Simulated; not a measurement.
# Ca_Al in AlN (P6_3mc), charge +1

How does the lattice of AlN (P6_3mc) respond to Ca_Al at charge +1, and which states lie at the filling edge? The model is a cell of 72 host atoms with 1 Al taken out and 1 Ca put in.

Program: an electronic-structure code. Level of theory: plane-wave PAW DFT, r2SCAN and HSE06; relaxation and single points of a defect supercell at fixed charge in a uniform background. Results are calculated unless marked as measured.

Report form: the programs' logs are mostly left out.

## Step 1: Set-up

The cell holds 72 atoms: 35 Al, 36 N and 1 Ca. Cell: a = 9.320 Å, b = 9.320 Å, c = 9.956 Å, α = 90.0°, β = 90.0°, γ = 120.0°. It derives from AlN (space group P6_3mc). Nearest the centre at fractional (0.444, 0.556, 0.500): Ca34 at 0.00 Å, N11 at 1.89 Å, N43 at 1.89 Å, N35 at 1.89 Å, N40 at 1.90 Å, Al9 at 3.07 Å, Al13 at 3.07 Å, Al41 at 3.07 Å. The cell carries charge +1.

Screening for the image-charge correction: ε∞ = (4.49, 4.49, 4.72), ε0 = (8.15, 8.15, 9.65), computed on the host (DFPT, PBEsol, on the r2SCAN cell), and a cell off the functional's own equilibrium shifts the ionic part.

The cell's shortest repeat is 9.3 Å.

Spin is on, and the cell's moment is fixed at 2 μB.

## Step 2: Relaxation, r2SCAN

Random displacements of about 0.05 Å break the site symmetry at the start, so that the relaxation can reach a distorted minimum if there is one. Forces are taken at one point at (¼, ¼, ¼). The cell holds 1 electron fewer than the neutral one, with a uniform background that keeps it neutral on the whole. The moment is locked at 2 μB to get this spin state; other moments, where tried, are runs of their own.

Input file qp1_M2.relax/input.yaml:

```yaml
crystal:
  lattice:
    - [3.10652185, 3.0e-08, 0.0]
    - [-1.55326095, 2.69032682, 0.0]
    - [0.0, 0.0, 4.97823886]
  atoms:
    - { symbol: Al, position: [0.666667, 0.333333, 0.499203] }
    - { symbol: Al, position: [0.333333, 0.666667, 0.999203] }
    - { symbol: "N", position: [0.666667, 0.333333, 0.880797] }
    - { symbol: "N", position: [0.333333, 0.666667, 0.380797] }
  supercell: [3, 3, 2]
  defects: [{ substitution: { at: 33, symbol: Ca } }]
total_charge: 1
basis:
  ecutwfc: 500
  xc_grid: 2
hamiltonian:
  xc: r2scan
  pseudopotentials: { kind: paw, paw: { folder: soft_1 } }
kpoints:
  mp_grid: { grid: [1, 1, 1], shift: [0.25, 0.25, 0.25] }
magnetization:
  spin_polarized: true
  initial_magnetization: 2
  spin_locking: { lock_magnetization: hard }
scf:
  occupations: { method: fixed }
  max_iter: 100
output:
  forces: true
  charged_corrections:
    epsilon: [4.49, 4.49, 4.72]
    static_epsilon: [8.15, 8.15, 9.65]
    defect_position: [0.444444, 0.555556, 0.499602]
relax:
  f_tol: 0.02
  max_steps: 60
  random_displacement: { amplitude: 0.05, seed: 9863 }
checkpoint:
  write: "../qp1_M2.relax.run"
  compress: false
  write_wavefunctions: true
  write_every: 100000
```

Started as:

```bash
$ dft run input.yaml --threads 8 --pin off --max-ram 18841MiB --backend cpu --events-out ev --progress --plain --runs-dir out
```

Elapsed: 4.6 min, on 8 threads of Arm Neoverse V1, shared host; peak memory 2.8 GiB; 35 min of CPU time.

The steps of the relaxation:

| step | energy less that of the first step (eV) | largest force component (eV/Å) |
| --- | --- | --- |
| 1 | 0.0000 | 7.9515 |
| 2 | -4.6457 | 3.2168 |
| 3 | -6.0427 | 0.6314 |
| 4 | -6.0204 | 0.5830 |
| 5 | -6.0976 | 0.1211 |
| 6 | -6.1043 | 0.1094 |
| 7 | -6.1167 | 0.1377 |
| 8 | -6.1244 | 0.1078 |
| 9 | -6.1340 | 0.0662 |
| 10 | -6.1335 | 0.1004 |
| 11 | -6.1357 | 0.0223 |
| 12 | -6.1359 | 0.0178 |

Relaxation steps 4, 10 were tried and not accepted.

The atoms that moved most (Å, from the sites as typed, ahead of the random displacement, the mean shift of all atoms taken out):

| atom | dx | dy | dz | length |
| --- | --- | --- | --- | --- |
| N43 | -0.005 | 0.336 | -0.116 | 0.355 |
| N11 | -0.288 | -0.159 | -0.114 | 0.348 |
| N35 | 0.271 | -0.155 | -0.105 | 0.329 |
| N40 | 0.002 | -0.001 | 0.223 | 0.223 |
| Al41 | 0.000 | 0.064 | -0.096 | 0.115 |
| Al9 | -0.057 | -0.033 | -0.090 | 0.111 |
| Ca34 | 0.000 | 0.004 | -0.107 | 0.107 |
| Al33 | 0.057 | -0.032 | -0.077 | 0.101 |

The largest force component ends at 0.0178 eV/Å, within the tolerance of 0.02 eV/Å. The energy fell by 6.14 eV, counted from the randomly displaced start.

Neighbours of Ca34 at the end:

| atom | distance (Å) |
| --- | --- |
| N35 | 2.188 |
| N11 | 2.207 |
| N43 | 2.208 |
| N40 | 2.229 |
| N36 | 2.884 |
| Al33 | 3.084 |
| Al9 | 3.095 |
| Al41 | 3.095 |

## Step 3: Relaxation, HSE06

A change of functional changes the forces, most of all where a carrier localises, so the structure is relaxed again under HSE06.

Input file qp1_M2.hrelax/input.yaml:

```yaml
crystal:
  checkpoint: "../qp1_M2.relax.run"
  host: checkpoint
total_charge: 1
basis:
  ecutwfc: 420
  xc_grid: 2
hamiltonian:
  xc: hse06
  pseudopotentials: { kind: paw, paw: { folder: soft_1 } }
kpoints:
  mp_grid: { grid: [1, 1, 1], shift: [0.25, 0.25, 0.25] }
magnetization:
  spin_polarized: true
  initial_magnetization: 2
  spin_locking: { lock_magnetization: hard }
scf:
  occupations: { method: fixed }
  max_iter: 100
output:
  forces: true
  charged_corrections:
    epsilon: [4.49, 4.49, 4.72]
    static_epsilon: [8.15, 8.15, 9.65]
    defect_position: [0.444444, 0.555556, 0.499602]
relax:
  f_tol: 0.03
  max_steps: 40
  escape_saddle: false
checkpoint:
  write: "../qp1_M2.hrelax.run"
  compress: false
  write_wavefunctions: true
  write_every: 100000
```

Run time: 23 min. Hardware: 8 threads; peak memory 3.5 GiB.

Relaxation path:

| step | energy less that of the first step (eV) | largest force component (eV/Å) |
| --- | --- | --- |
| 1 | 0.0000 | 0.3175 |
| 2 | -0.0180 | 0.2403 |
| 3 | -0.0491 | 0.3163 |
| 4 | -0.0606 | 0.3657 |
| 5 | -0.0758 | 0.1076 |
| 6 | -0.0758 | 0.1074 |
| 7 | -0.0800 | 0.0479 |
| 8 | -0.0805 | 0.0232 |

The atoms that moved most (Å):

| atom | dx | dy | dz | length |
| --- | --- | --- | --- | --- |
| N35 | -0.075 | 0.043 | 0.027 | 0.091 |
| Ca34 | -0.064 | 0.032 | -0.018 | 0.074 |
| Al9 | 0.005 | 0.000 | -0.054 | 0.054 |
| Al33 | 0.000 | 0.000 | 0.049 | 0.049 |
| Al41 | 0.002 | -0.004 | -0.048 | 0.048 |
| N11 | -0.035 | -0.022 | -0.019 | 0.045 |
| Al58 | -0.030 | -0.029 | -0.016 | 0.045 |
| Al26 | 0.010 | 0.040 | -0.015 | 0.044 |

The largest force component ends at 0.0232 eV/Å, within the tolerance of 0.03 eV/Å. The energy fell by 0.08 eV.

Neighbours of Ca34 at the end:

| atom | distance (Å) |
| --- | --- |
| N35 | 2.161 |
| N43 | 2.209 |
| N11 | 2.210 |
| N40 | 2.226 |
| N36 | 2.870 |
| Al33 | 3.075 |
| Al41 | 3.098 |
| Al9 | 3.098 |
| Al10 | 3.140 |
| Al42 | 3.141 |

## Step 4: Single point

This run also reports how far each state near the gap is spread, and the spin density at the nuclei.

Input file qp1_M2.hyb/input.yaml:

```yaml
crystal:
  checkpoint: "../qp1_M2.hrelax.run"
  host: checkpoint
total_charge: 1
basis:
  ecutwfc: 420
  xc_grid: 2
hamiltonian:
  xc: hse06
  pseudopotentials: { kind: paw, paw: { folder: soft_1 } }
kpoints:
  mp_grid: { grid: [1, 1, 1], shift: [0.25, 0.25, 0.25] }
magnetization:
  spin_polarized: true
  initial_magnetization: 2
  spin_locking: { lock_magnetization: hard }
scf:
  occupations: { method: fermi_dirac, width: 0.01 }
  max_iter: 100
output:
  forces: true
  charged_corrections:
    epsilon: [4.49, 4.49, 4.72]
    static_epsilon: [8.15, 8.15, 9.65]
    defect_position: [0.444444, 0.555556, 0.499602]
  eigenvalues: true
  eigenstates: { localisation: true }
  populations: true
  efg: {}
  write_density: true
  write_potential: true
  volumetric_format: npy
checkpoint:
  read: "../qp1_M2.hrelax.run"
  write: "../qp1_M2.hyb.run"
  compress: false
  write_wavefunctions: false
  write_every: 100000
```

Run time: 3 min. Hardware: 8 threads; peak memory 3.1 GiB.

From eigenstates.tsv, first k-point; energies on the run's zero. The participation number counts the atoms that a state is spread over, of 72; bands count from 0.

| spin | band | energy (eV) | occupation | participation | largest share on | share |
| --- | --- | --- | --- | --- | --- | --- |
| down | 140 | 5.920 | 1.00 | 42.2 | N35 | 0.05 |
| down | 141 | 5.955 | 1.00 | 41.5 | N64 | 0.04 |
| down | 142 | 6.023 | 1.00 | 36.5 | N35 | 0.06 |
| down | 143 | 6.072 | 1.00 | 40.2 | N20 | 0.05 |
| down | 144 | 6.319 | 1.00 | 11.1 | N35 | 0.23 |
| down | 145 | 6.476 | 1.00 | 7.9 | N40 | 0.28 |
| down | 146 | 7.869 | 0.00 | 5.0 | N43 | 0.31 |
| down | 147 | 8.012 | 0.00 | 5.4 | N11 | 0.30 |
| down | 148 | 12.766 | 0.00 | 23.7 | Ca34 | 0.15 |
| down | 149 | 12.962 | 0.00 | 34.2 | Ca34 | 0.11 |
| down | 150 | 13.146 | 0.00 | 44.9 | Ca34 | 0.09 |
| up | 142 | 5.871 | 1.00 | 39.0 | N35 | 0.06 |
| up | 143 | 5.929 | 1.00 | 38.4 | N35 | 0.05 |
| up | 144 | 6.002 | 1.00 | 37.8 | N35 | 0.05 |
| up | 145 | 6.068 | 1.00 | 40.2 | N20 | 0.04 |
| up | 146 | 6.203 | 1.00 | 6.7 | N35 | 0.36 |
| up | 147 | 6.411 | 1.00 | 5.6 | N40 | 0.39 |
| up | 148 | 12.713 | 0.00 | 22.4 | Ca34 | 0.16 |
| up | 149 | 12.932 | 0.00 | 32.5 | Ca34 | 0.11 |
| up | 150 | 13.092 | 0.00 | 34.5 | Ca34 | 0.11 |
| up | 151 | 13.186 | 0.00 | 48.0 | Ca34 | 0.09 |
| up | 152 | 13.230 | 0.00 | 54.6 | Ca34 | 0.06 |

Under HSE06 at one point at (¼, ¼, ¼), the highest filled state is spin down, spread over 8 of 72 atoms, and the lowest empty one, 1.39 eV above it, is spin down, spread over 5 of 72 atoms.

Valence electrons by atom (Löwdin), nearest atoms first, with the excess over far atoms of the same element, which can also hold differences between inequivalent host sites (the log counts sites from 0):

| atom | distance from the centre (Å) | electrons | excess |
| --- | --- | --- | --- |
| Ca34 | 0.14 | 8.145 | - |
| N40 | 2.11 | 6.156 | 0.114 |
| N35 | 2.12 | 6.144 | 0.102 |
| N11 | 2.28 | 5.825 | -0.217 |
| N43 | 2.28 | 5.825 | -0.217 |
| N36 | 2.99 | 6.031 | -0.011 |
| Al37 | 3.11 | 1.905 | 0.032 |
| Al33 | 3.12 | 1.912 | 0.039 |

The largest moments in the atoms' spheres: N43 0.54, N11 0.54, N51 0.09, N59 0.07, N27 0.07, N35 0.07 μB.

Isotropic hyperfine couplings from the contact spin densities (Fermi contact term with core polarisation, no dipolar part), the largest:

| atom | isotope | distance from the centre (Å) | contact spin density (e/Å³) | A (MHz) |
| --- | --- | --- | --- | --- |
| Ca34 | 43Ca | 0.14 | 1.44 | -32.2 |
| Al10 | 27Al | 3.20 | -0.196 | -16.9 |
| Al42 | 27Al | 3.20 | -0.195 | -16.9 |
| Al66 | 27Al | 3.19 | -0.169 | -14.6 |
| Al2 | 27Al | 3.19 | -0.169 | -14.6 |
| N11 | 14N | 2.28 | 0.502 | 12.0 |
| N43 | 14N | 2.28 | 0.501 | 12.0 |
| Al9 | 27Al | 3.22 | -0.123 | -10.6 |
| Al41 | 27Al | 3.22 | -0.123 | -10.6 |
| Al58 | 27Al | 3.13 | -0.0381 | -3.3 |

Spin density in the ac plane at fractional y = 0.556, through the centre, with atoms of Al and N and Ca within 0.45 Å of it.

Values in units of 1e-2 e/Å³, 13 rows by 16 columns, each cell a mean:
```
 0.0  0.0  0.0  0.0  0.0  0.0  0.0  0.0  0.0  0.0  0.0  0.0  0.0  0.0  0.0  0.0
 0.0  0.0  0.0  0.0  0.0  0.0  0.0  0.0  0.0  0.0  0.0  0.0  0.0  0.0  0.0  0.0
 0.0  0.0  0.0  0.0  0.0  0.0  0.1  0.3  0.1  0.0  0.0  0.0  0.0  0.0  0.0  0.0
 0.0  0.1  0.0  0.0  0.0  0.0  0.3  0.8  0.1  0.0  0.0  0.0  0.1  0.0  0.0  0.0
 0.0  0.0  0.1  0.0  0.0  0.0  0.4  0.8  0.1  0.0  0.0  0.0  0.1  0.0  0.0  0.0
 0.0  0.0  0.0 -0.1  0.1  0.0  0.6  0.3  0.2  0.0  0.0  0.0  0.0  0.0  0.0  0.0
 0.2  0.0 -0.2  0.0  1.9  0.8  2.7  2.8  1.1  0.3  0.1  0.0  0.0  0.2  0.2  0.0
 0.2 -0.2 -0.3 -0.3  2.3  1.5  0.9  1.4  0.3  0.4  0.1 -0.1 -0.1  0.2  0.2  0.0
 0.0 -0.1 -0.1 -0.2  0.1  0.2 -0.1  0.0  0.0  0.0  0.0  0.0  0.0  0.0  0.0  0.0
 0.0  0.3  0.4  0.0 -0.1  0.0  1.0  1.2  0.1  0.0  0.0  0.0  0.0  0.0  0.0  0.0
 0.0  0.5  0.6  0.1  0.0  0.1  0.9  1.6  0.4  0.0  0.0  0.1  0.1  0.1  0.0  0.0
 0.1  0.3  0.1  0.0  0.0  0.0  0.1  0.4  0.2  0.0  0.0  0.0  0.0  0.0  0.0  0.0
 0.0  0.0  0.0  0.0  0.0  0.0  0.0  0.0  0.0  0.0  0.0  0.0  0.0  0.0  0.0  0.0
```
Columns run along a (9.3 Å), rows up along c (10.0 Å). Atoms in or near the plane, at fractional coordinates: Al at (0.10, 0.51), N at (0.11, 0.19), Al at (0.11, 0.00), N at (0.11, 0.69), Ca at (0.44, 0.49), N at (0.44, 0.20), Al at (0.45, 0.00), N at (0.44, 0.71), Al at (0.78, 0.50), N at (0.78, 0.19), Al at (0.78, 0.00), N at (0.78, 0.69).

Valence density in the ac plane at fractional y = 0.556, through the centre, with atoms of Al and N and Ca within 0.45 Å of it. It is the smooth field of the valence electrons, not physical close to the nuclei.

Ten steps, logarithmic in the rise over the least value, from '0' (0.1 e/Å³) to '9' (6.1 e/Å³), each cell a mean:
```
42002344432002444431013444
32112344432112344432123444
22111233321112233321112333
11111122222222222111111222
22333211234443211223332211
35665422346776422345664322
46887532357887422468886422
47887532357886422368886422
35776421135654211256765311
23454210023442100134543211
22222110146775201122222212
31001221269997322220002333
42002332369997433331013444
32112333247875334332123444
22111222113432223321112333
11111111111111112211111222
22332211123333211123332211
35665321246765321345654322
47887532357887422367886422
47887532357886422368886422
36776421245765311256775311
24554211123443210134543211
22222221222222211222222211
31001333321001333320002333
```
Columns run along a (9.3 Å), rows up along c (10.0 Å). Atoms in or near the plane, at fractional coordinates: Al at (0.10, 0.51), N at (0.11, 0.19), Al at (0.11, 0.00), N at (0.11, 0.69), Ca at (0.44, 0.49), N at (0.44, 0.20), Al at (0.45, 0.00), N at (0.44, 0.71), Al at (0.78, 0.50), N at (0.78, 0.19), Al at (0.78, 0.00), N at (0.78, 0.69).

Electrostatic potential energy in the ac plane at fractional y = 0.556, through the centre, with atoms of Al and N and Ca within 0.45 Å of it. With pseudopotentials it is smooth inside the atoms' cores, unlike the true potential.

Ten even steps from '0' (-40 eV) to '9' (11 eV), each cell a mean:
```
77997799977986899878986899
97667899987667999986668999
99889999999889999999899999
99999999999999999999999999
99999988899999988899999888
88768977886348877898689877
86104888883005888873027878
95003899995127999972017999
98547999999789999996469999
98778999998889999998778999
76876899974247899977877899
78997799850003899868996899
77886899850003899878986899
97667999874236899987668999
99999999988788999999899999
99999999999999999999999999
99999998999999988999999888
89778987898568977898789877
86115887883015887883027878
95003888983016999972017999
98447999998568999996459999
98778999998778999998789999
86776899986776899977777999
77997799978997799869996899
```
Columns run along a (9.3 Å; values clipped at the 3rd and 97th percentile), rows up along c (10.0 Å). Atoms in or near the plane, at fractional coordinates: Al at (0.10, 0.51), N at (0.11, 0.19), Al at (0.11, 0.00), N at (0.11, 0.69), Ca at (0.44, 0.49), N at (0.44, 0.20), Al at (0.45, 0.00), N at (0.44, 0.71), Al at (0.78, 0.50), N at (0.78, 0.19), Al at (0.78, 0.00), N at (0.78, 0.69).

## Step 5: Outcome

```
charge                                                                 : +1
total moment                                                           : 2.00 μB, locked in the input
energy gained in the first finished relaxation of this state as set up : 6.14 eV, from the randomly displaced start
largest displacement from the ideal sites (HSE06)                      : 0.40 Å, counted against the far atoms
neighbours of Ca34 (HSE06)                                             : N 2.16, N 2.21, N 2.21, N 2.23, N 2.87, Al 3.08, Al 3.10, Al 3.10 Å
move of Ca34 off its site                                              : 0.15 Å
highest filled state at the first k-point                              : spin down, spread over 8 of 72 atoms
lowest empty state at the first k-point                                : 1.39 eV above it, spin down, spread over 5 of 72 atoms
largest moment in an atom's sphere                                     : 0.54 μB on N43, 2.3 Å from the centre; 1 other comes within a tenth of that
largest contact hyperfine coupling                                     : -32 MHz (43Ca, Ca34)
```

**Reading.** At charge +1 the cell relaxes by 6.14 eV from its start (a figure that depends in part on that start) in its first finished relaxation; after the last one (HSE06) atoms stand up to 0.40 Å from the ideal sites; at the first k-point the highest filled state is spread over 8 of 72 atoms and the lowest empty one lies 1.39 eV above it. The energy fell by 6.136 eV from the randomly displaced start; against the sites as typed, N43 ends farthest off, by 0.36 Å, once the mean shift is taken out. Under HSE06, first to last step the energy falls by 0.081 eV; the largest move, 0.09 Å, is that of N35. Judged within 0.08 Å, the space group went from P3m1 to Cm. Keep in mind: one k-point off the zone centre stands for the whole zone.

[Logs are printed without paths, hosts, clocks, repeated set-up lines and the standing remarks that a program may print on its own settings, such as how far it seeks lower states.]

[Hosts, paths, dates, database ids (printed as entryN), source tags and the programs' standing remarks are cut or masked in the printed files.]

[A defect's name tells the site on which it was built; relaxed atoms can leave that site.]

[For some hosts the program warned that the k-mesh of the response run may be too coarse for force constants and the static dielectric constant; such warnings are not shown here.]
